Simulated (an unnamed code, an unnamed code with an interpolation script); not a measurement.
## CaMoO4 (I4_1/a): quasiparticle bands by Wannier interpolation

G0W0 gives levels on a mesh alone; what do the bands of CaMoO4 (I4_1/a) look like between the points?

Main program and level: unnamed code; LDA, Wannier functions and G0W0, plane waves, PAW.

**What was measured.**

- Gap 4.5 ± 0.05 eV: direct optical gap from absorption edge; optical absorption; bulk crystal (thin platelet cleaved from flux-grown single crystal) (“The high-pressure behavior of CaMoO4”, 2017, arxiv:1709.09825).

**1. Set-up**

It takes space group I4_1/a (No. 88, tetragonal). Conventional cell: a = 5.224 Å, b = 5.224 Å, c = 11.428 Å, α = 90.00°, β = 90.00°, γ = 90.00°. Nearest to Ca lie 8 O at 2.44 to 2.47 Å. Mo has 4 O at 1.77 Å nearest. O has 1 Mo at 1.77 Å and 2 Ca at 2.44 to 2.47 Å nearest. Farther neighbours and most contacts between anions are not listed.

The cell and positions come from the Crystallography Open Database and are kept as given unless a step says otherwise.

**2. LDA bands**

Levels along a band path, at the cheap level, show where the edges lie and whether the meshes to come will hold them.

This step: DFT, LDA, plane waves, PAW; PAW set soft_1.

The input, input.yaml:

```yaml
crystal:
  lattice:
    - [-2.6118, 2.6118, 5.71425]
    - [2.6118, -2.6118, 5.71425]
    - [2.6118, 2.6118, -5.71425]
  atoms:
    - { symbol: Ca, position: [0.75, 0.25, 0.5] }
    - { symbol: Ca, position: [0.0, 0.0, 0.0] }
    - { symbol: Mo, position: [0.25, 0.75, 0.5] }
    - { symbol: Mo, position: [0.5, 0.5, 0.0] }
    - { symbol: O, position: [0.57776, 0.98246, 0.89142] }
    - { symbol: O, position: [0.73246, 0.34104, 0.9047] }
    - { symbol: O, position: [0.09104, 0.68634, 0.10858] }
    - { symbol: O, position: [0.43634, 0.82776, 0.0953] }
    - { symbol: O, position: [0.17224, 0.26754, 0.60858] }
    - { symbol: O, position: [0.01754, 0.90896, 0.5953] }
    - { symbol: O, position: [0.65896, 0.56366, 0.39142] }
    - { symbol: O, position: [0.31366, 0.42224, 0.4047] }
kpoints:
  mp_grid: { grid: [4, 4, 4] }
  band_path:
    path:
      - [[0.0, 0.0, 0.0], [0.0, 0.0, 0.5], [0.25, 0.25, 0.25], [0.0, 0.5, 0.0], [0.0, 0.0, 0.0], [0.5, 0.5, -0.5], [0.30222776, 0.69777224, -0.30222776]]
      - [[-0.30222776, 0.30222776, 0.30222776], [0.0, 0.0, 0.0]]
      - [[0.0, 0.0, 0.5], [-0.10445551, 0.10445551, 0.5]]
      - [[0.5, 0.5, -0.10445551], [0.5, 0.5, -0.5]]
    npoints: 10
hamiltonian:
  xc: lda
  pseudopotentials: { kind: paw, paw: { folder: soft_1 }, xc_functional: pbe }
scf:
  occupations: { method: fermi_dirac, width: 0.02 }
  n_extra_bands: 82
output:
  eigenvalues: true
  forces: true
  stress: true
  fatbands: true
  write_density: true
  write_potential: true
  elf: true
  volumetric_format: npy
```

On the command line:

```sh
$ dft run input.yaml --threads 2 --pin off --max-ram 92160MiB --backend cuda --events-out ev --progress --plain --runs-dir out --devices 1 --max-vram 13GiB
```

Numbers of over 12 decimals in the logs are rounded to 6 here.

Log:

```text
scf.n_extra_bands = 82 over 48 filled bands (N_el = 96.0): the run solves 130 bands
GPUs: using 1 of 1 available (devices: 1).
Engine: dft, x86_64-unknown-linux-gnu
Pseudopotentials: kind: paw
Pseudopotential: Ca, paw, valence charge 10, recommended cutoff 420 eV (normal), soft_1/Ca.paw
Pseudopotential: Mo, paw, valence charge 14, recommended cutoff 420 eV (normal), soft_1/Mo.paw
Pseudopotential: O, paw, valence charge 6, recommended cutoff 420 eV (normal), soft_1/O.paw
Functional definition: SPW92
  exchange = slater_x
  correlation = pw_c
device memory: the entry about to start is reckoned to put 4.4 GiB on a device that reports 56.3 GiB free (of which the cap on the GPU budget leaves the run 13.0 GiB)
GPU FFT provider: cuFFT
GPU libraries: cuBLAS 13.8.2, cuFFT 12.4.0, cuSOLVER 12.3.4
Crystal: 12 atoms, lattice volume = 155.919 Å³
Basis set: ecut = 420 eV, 3067 PW (Γ)
Bands: 130, of which v1, the nominal top of the filled ones, is band 48 counted from 1 (47 counted from 0)
Symmetry: 8 space group operations
Space group: I41/a (ITA 88), of the structure as read, at distance tolerance 5.4e-5 Å
k-points: 14 of 64
Non-local potential: Ca, projectors of the file, l = 0: 3, l = 1: 2, l = 2: 2
Non-local potential: Mo, projectors of the file, l = 0: 3, l = 1: 2, l = 2: 2, l = 3: 1
Non-local potential: O, projectors of the file, l = 0: 2, l = 1: 2, l = 2: 1
PAW form: soft (Blöchl's): semilocal exchange-correlation on the pseudo side does not see the compensation charge
PAW frozen core: Ca, regenerated for the run's functional, and the local potential with it (the file was generated under x = pbe(κ = 0.804, μ = 0.219515), c = pbe(β = 0.066725))
PAW frozen core: Mo, regenerated for the run's functional, and the local potential with it (the file was generated under x = pbe(κ = 0.804, μ = 0.219515), c = pbe(β = 0.066725))
PAW frozen core: O, regenerated for the run's functional, and the local potential with it (the file was generated under x = pbe(κ = 0.804, μ = 0.219515), c = pbe(β = 0.066725))
PAW one-centre angular grid: Ca, 110 points (default); XC on 64 Gauss nodes
PAW one-centre angular grid: Mo, 590 points (default); XC on 64 Gauss nodes
PAW one-centre angular grid: O, 110 points (default); XC on 64 Gauss nodes
Initial density: superposition of atomic densities (chi_scale 0.1, normalization cell, long waves kept (reshape's long-wave potential 0.03 eV rms))
Initial wavefunctions: pseudopotential atomic-orbital guess
GPU buffer pool allocated for 110592 grid points (all kernels)
GPU transforms: local potential and band sums: pruned to the plane-wave sphere, on 45×45×45
Functional: x = slater, c = lda
SCF iter   1: F=—  HF=-17694.462993 eV  |F-HF|=—  |Δ(HF+E_count)|=         —  Δρ=1.15e-1  dr2=4.18e1  ethr=3.10e-3  ⟨swp⟩=6.4  Hψ=9606  notcnv=0  defer=500
preconditioner: auto → Resta (q_TF=auto, 2.516 Å⁻¹)  ε∞=1.9  [insulator: Δε(μ)=4.023 eV  Ē_g=26.690 eV  σ=0.020 eV  W_gap=1.00  n_scr=36 (ndim 8)  ℏωp=25.9 eV  f_vac=0.000  D(μ)=0.00/eV (n_scr^D=0)  ε∞_Penn≈1.9]
SCF iter   2: F=—  HF=-17685.632769 eV  |F-HF|=—  |Δ(HF+E_count)|=    8.83e0  Δρ=5.68e-2  dr2=8.42e0  ethr=3.10e-3  ⟨swp⟩=2.0  Hψ=2802  notcnv=0  defer=1090
SCF iter   3: F=—  HF=-17683.913363 eV  |F-HF|=—  |Δ(HF+E_count)|=    1.72e0  Δρ=9.35e-3  dr2=6.73e-2  ethr=3.10e-3  ⟨swp⟩=3.0  Hψ=1406  notcnv=0  defer=1092
SCF iter   4: F=—  HF=-17683.901089 eV  |F-HF|=—  |Δ(HF+E_count)|=   1.23e-2  Δρ=2.91e-3  dr2=8.00e-3  ethr=7.01e-5  ⟨swp⟩=2.1  Hψ=2106  notcnv=0  defer=1092
SCF iter   5: F=—  HF=-17683.900997 eV  |F-HF|=—  |Δ(HF+E_count)|=   9.22e-5  Δρ=9.71e-4  dr2=7.91e-4  ethr=8.33e-6  ⟨swp⟩=2.4  Hψ=1401  notcnv=0  defer=1092
SCF iter   6: F=—  HF=-17683.901055 eV  |F-HF|=—  |Δ(HF+E_count)|=   5.80e-5  Δρ=1.98e-4  dr2=5.98e-5  ethr=8.24e-7  ⟨swp⟩=1.0  Hψ=728  notcnv=0  defer=1092
SCF iter   7: F=—  HF=-17683.900908 eV  |F-HF|=—  |Δ(HF+E_count)|=   1.47e-4  Δρ=3.53e-5  dr2=2.61e-6  ethr=6.23e-8  ⟨swp⟩=2.6  Hψ=1205  notcnv=0  defer=1092
SCF iter   8: F=-17683.900908 eV  HF=-17683.900908 eV  |F-HF|=1.17e-8  |Δ(HF+E_count)|=   4.59e-7  Δρ=3.15e-6  dr2=1.50e-8  ethr=1.04e-10  ⟨swp⟩=15.7  Hψ=15711  notcnv=0
SCF 1 converged in 8 iterations: F = -17683.900908 eV  dr2 = 1.50e-8
[...]
device memory: the entry about to start is reckoned to put 3.5 GiB on a device that reports 53.0 GiB free (of which the cap on the GPU budget leaves the run 13.0 GiB)
NSCF: frozen V_eff on 94 k-points
SCF converged after 8 iterations
Free energy (F): -17683.900908 eV
Harris-Foulkes:  -17683.900908 eV  (|F-HF|=1.17e-8)
Internal energy: -17683.900908 eV  (E = F + TS)
E sigma→0 (E₀):  -17683.900908 eV
Fermi energy:    8.301632 eV
--- Per-component energies (eV) ---
  E_band       = -767.190352
  E_kinetic    = 2685.029580
  E_local      = -6794.617457  (includes V_loc(G=0)·N_el)
  E_nonlocal   = 920.609170
  E_hartree    = 2358.925467
  E_xc         = -1162.252715
  E_vxc        = -1473.662050  (∫ρ·V_xc dr)
  E_paw        = -9054.678673  (= ΣΔE_a)
  E_vpaw       = -822.402745  (= ΣTr[D̂ρ^β])
  E_aug_tail   = 0.006381  (compensation charges beyond the density's cutoff)
  E_ewald      = -6639.209996
  E_core_change = 2.287335  (= ΣΔE_core)
  E_smearing   = -0.000000  (= −TS)
  E_closure    = 0.000000  (closes the sum)
  Σ components = -17683.900908   (vs F -17683.900908, Δ=0.00e0)
--- Forces (eV/Å), atoms counted from 1 ---
  atom   1  Ca     0.00000000     0.00000000     0.00000000
  atom   2  Ca     0.00000000     0.00000000     0.00000000
  atom   3  Mo     0.00000000     0.00000000     0.00000000
  atom   4  Mo     0.00000000     0.00000000     0.00000000
  atom   5  O      0.03289835     0.02667735     0.04177475
  atom   6  O     -0.02667735     0.03289835     0.04177475
  atom   7  O     -0.03289835    -0.02667735     0.04177475
  atom   8  O      0.02667735    -0.03289835     0.04177475
  atom   9  O     -0.03289835    -0.02667735    -0.04177475
  atom  10  O      0.02667735    -0.03289835    -0.04177475
  atom  11  O      0.03289835     0.02667735    -0.04177475
  atom  12  O     -0.02667735     0.03289835    -0.04177475
  max |Σ_I F_I| component: 2.08e-17 eV/Å
--- Stress (GPa, compression-positive) ---
       -4.855254      -0.000000       0.000000
        0.000000      -4.855254      -0.000000
        0.000000      -0.000000      -5.329522
  P = ⅓ Tr σ = -5.0133 GPa (-50.133 kbar)
--- Band table (eV; the first three rows and the last of 14) ---
  k-point 0: bands = [... 44 lower, 5.8900, 6.2528, 6.5852, 6.5852, 10.0000, 10.4301, 10.7638, 10.8044, ... 78 higher]
  k-point 1: bands = [... 44 lower, 6.0579, 6.1223, 6.1401, 6.4084, 10.2104, 10.6077, 10.6141, 10.9271, ... 78 higher]
  k-point 2: bands = [... 44 lower, 6.0158, 6.0158, 6.1281, 6.1281, 10.3144, 10.3144, 10.8553, 10.8553, ... 78 higher]
  k-point 13: bands = [... 44 lower, 6.1443, 6.1443, 6.5159, 6.5159, 10.2180, 10.2180, 10.4960, 10.4960, ... 78 higher]
```

Wall time 13 s (1 × NVIDIA H100 80GB HBM3 (shared by 6 runs) with 2 threads of AMD EPYC 7R13 (Zen 3), shared host); peak memory 1.1 GiB; 19 s of CPU time.

The column dr2 measures how far the density is from self-consistency, as an energy; F and HF (Harris–Foulkes) agree once it is small.

This step gave:

| Item | Value |
| --- | --- |
| pressure | -5.013 GPa |
| filled bands | 48 |
| gap | 3.415 eV |
| valence top at | Γ |
| conduction bottom at | Γ |
| least direct gap | 3.415 eV |

The gap is direct, at Γ. The pressure of -5 GPa says that this functional would shrink the cell; it is kept.

Electrostatic potential energy in the ac plane of the conventional cell at fractional y = 0.000, with atoms of Ca and Mo within 0.2 Å of it. With pseudopotentials it is smooth inside the atoms' cores, unlike the true potential.

Ten even steps from '0' (-60 eV) to '9' (14 eV), each cell a mean:
```
03799999999851
67899999999986
99999999999999
99999988899999
99998754689999
99998400279999
99998510379999
99999866789999
99999999999999
78999999999988
24789999999853
01589999999720
01689999999730
46899999999875
89999999999998
99999887899999
99998532479999
99997200158999
99997300168999
99998754689999
99999988999999
88999999999998
46899999999875
02799999999840
```
Columns run along a (5.2 Å; values clipped at the 3rd and 97th percentile), rows up along c (11.4 Å), edges of the conventional cell, whose origin can differ from the input's. Atoms in or near the plane, at fractional coordinates: Ca at (0.50, 0.75), Ca at (0.00, 0.00), Mo at (0.50, 0.25), Mo at (0.00, 0.50).

Valence density in the ac plane of the conventional cell at fractional y = 0.000, with atoms of Ca and Mo within 0.2 Å of it. It is the smooth field of the valence electrons, not physical close to the nuclei.

Ten even steps from '0' (0.0 e/Å³) to '9' (6.8 e/Å³), each cell a mean:
```
74000000000026
10000000000001
00000000000000
00000000000000
00000123100000
00000378510000
00000267400000
00000011000000
00000000000000
00010000000000
42110000000113
96100000000149
85100000000037
21000000000002
00000000000000
00000000000000
00000134200000
00000499610000
00001378510000
00011122111000
00000000000000
00000000000000
31000000000012
85100000000037
```
Columns run along a (5.2 Å), rows up along c (11.4 Å), edges of the conventional cell, whose origin can differ from the input's. Atoms in or near the plane, at fractional coordinates: Ca at (0.50, 0.75), Ca at (0.00, 0.00), Mo at (0.50, 0.25), Mo at (0.00, 0.50).

[end of part 1 of 3]

[Paths, hosts, dates, memory and timing lines, banners, echoed tables and standing remarks are left out of the program output.]

[Logs are printed without paths, hosts, clocks, repeated set-up lines and the standing remarks that a program may print on its own settings, such as how far it seeks lower states.]

[Runs of the session that timed out or met a known fault of the program may be left out.]

[Hosts, paths, dates, database ids (printed as entryN), source tags and the programs' standing remarks are cut or masked in the printed files.]
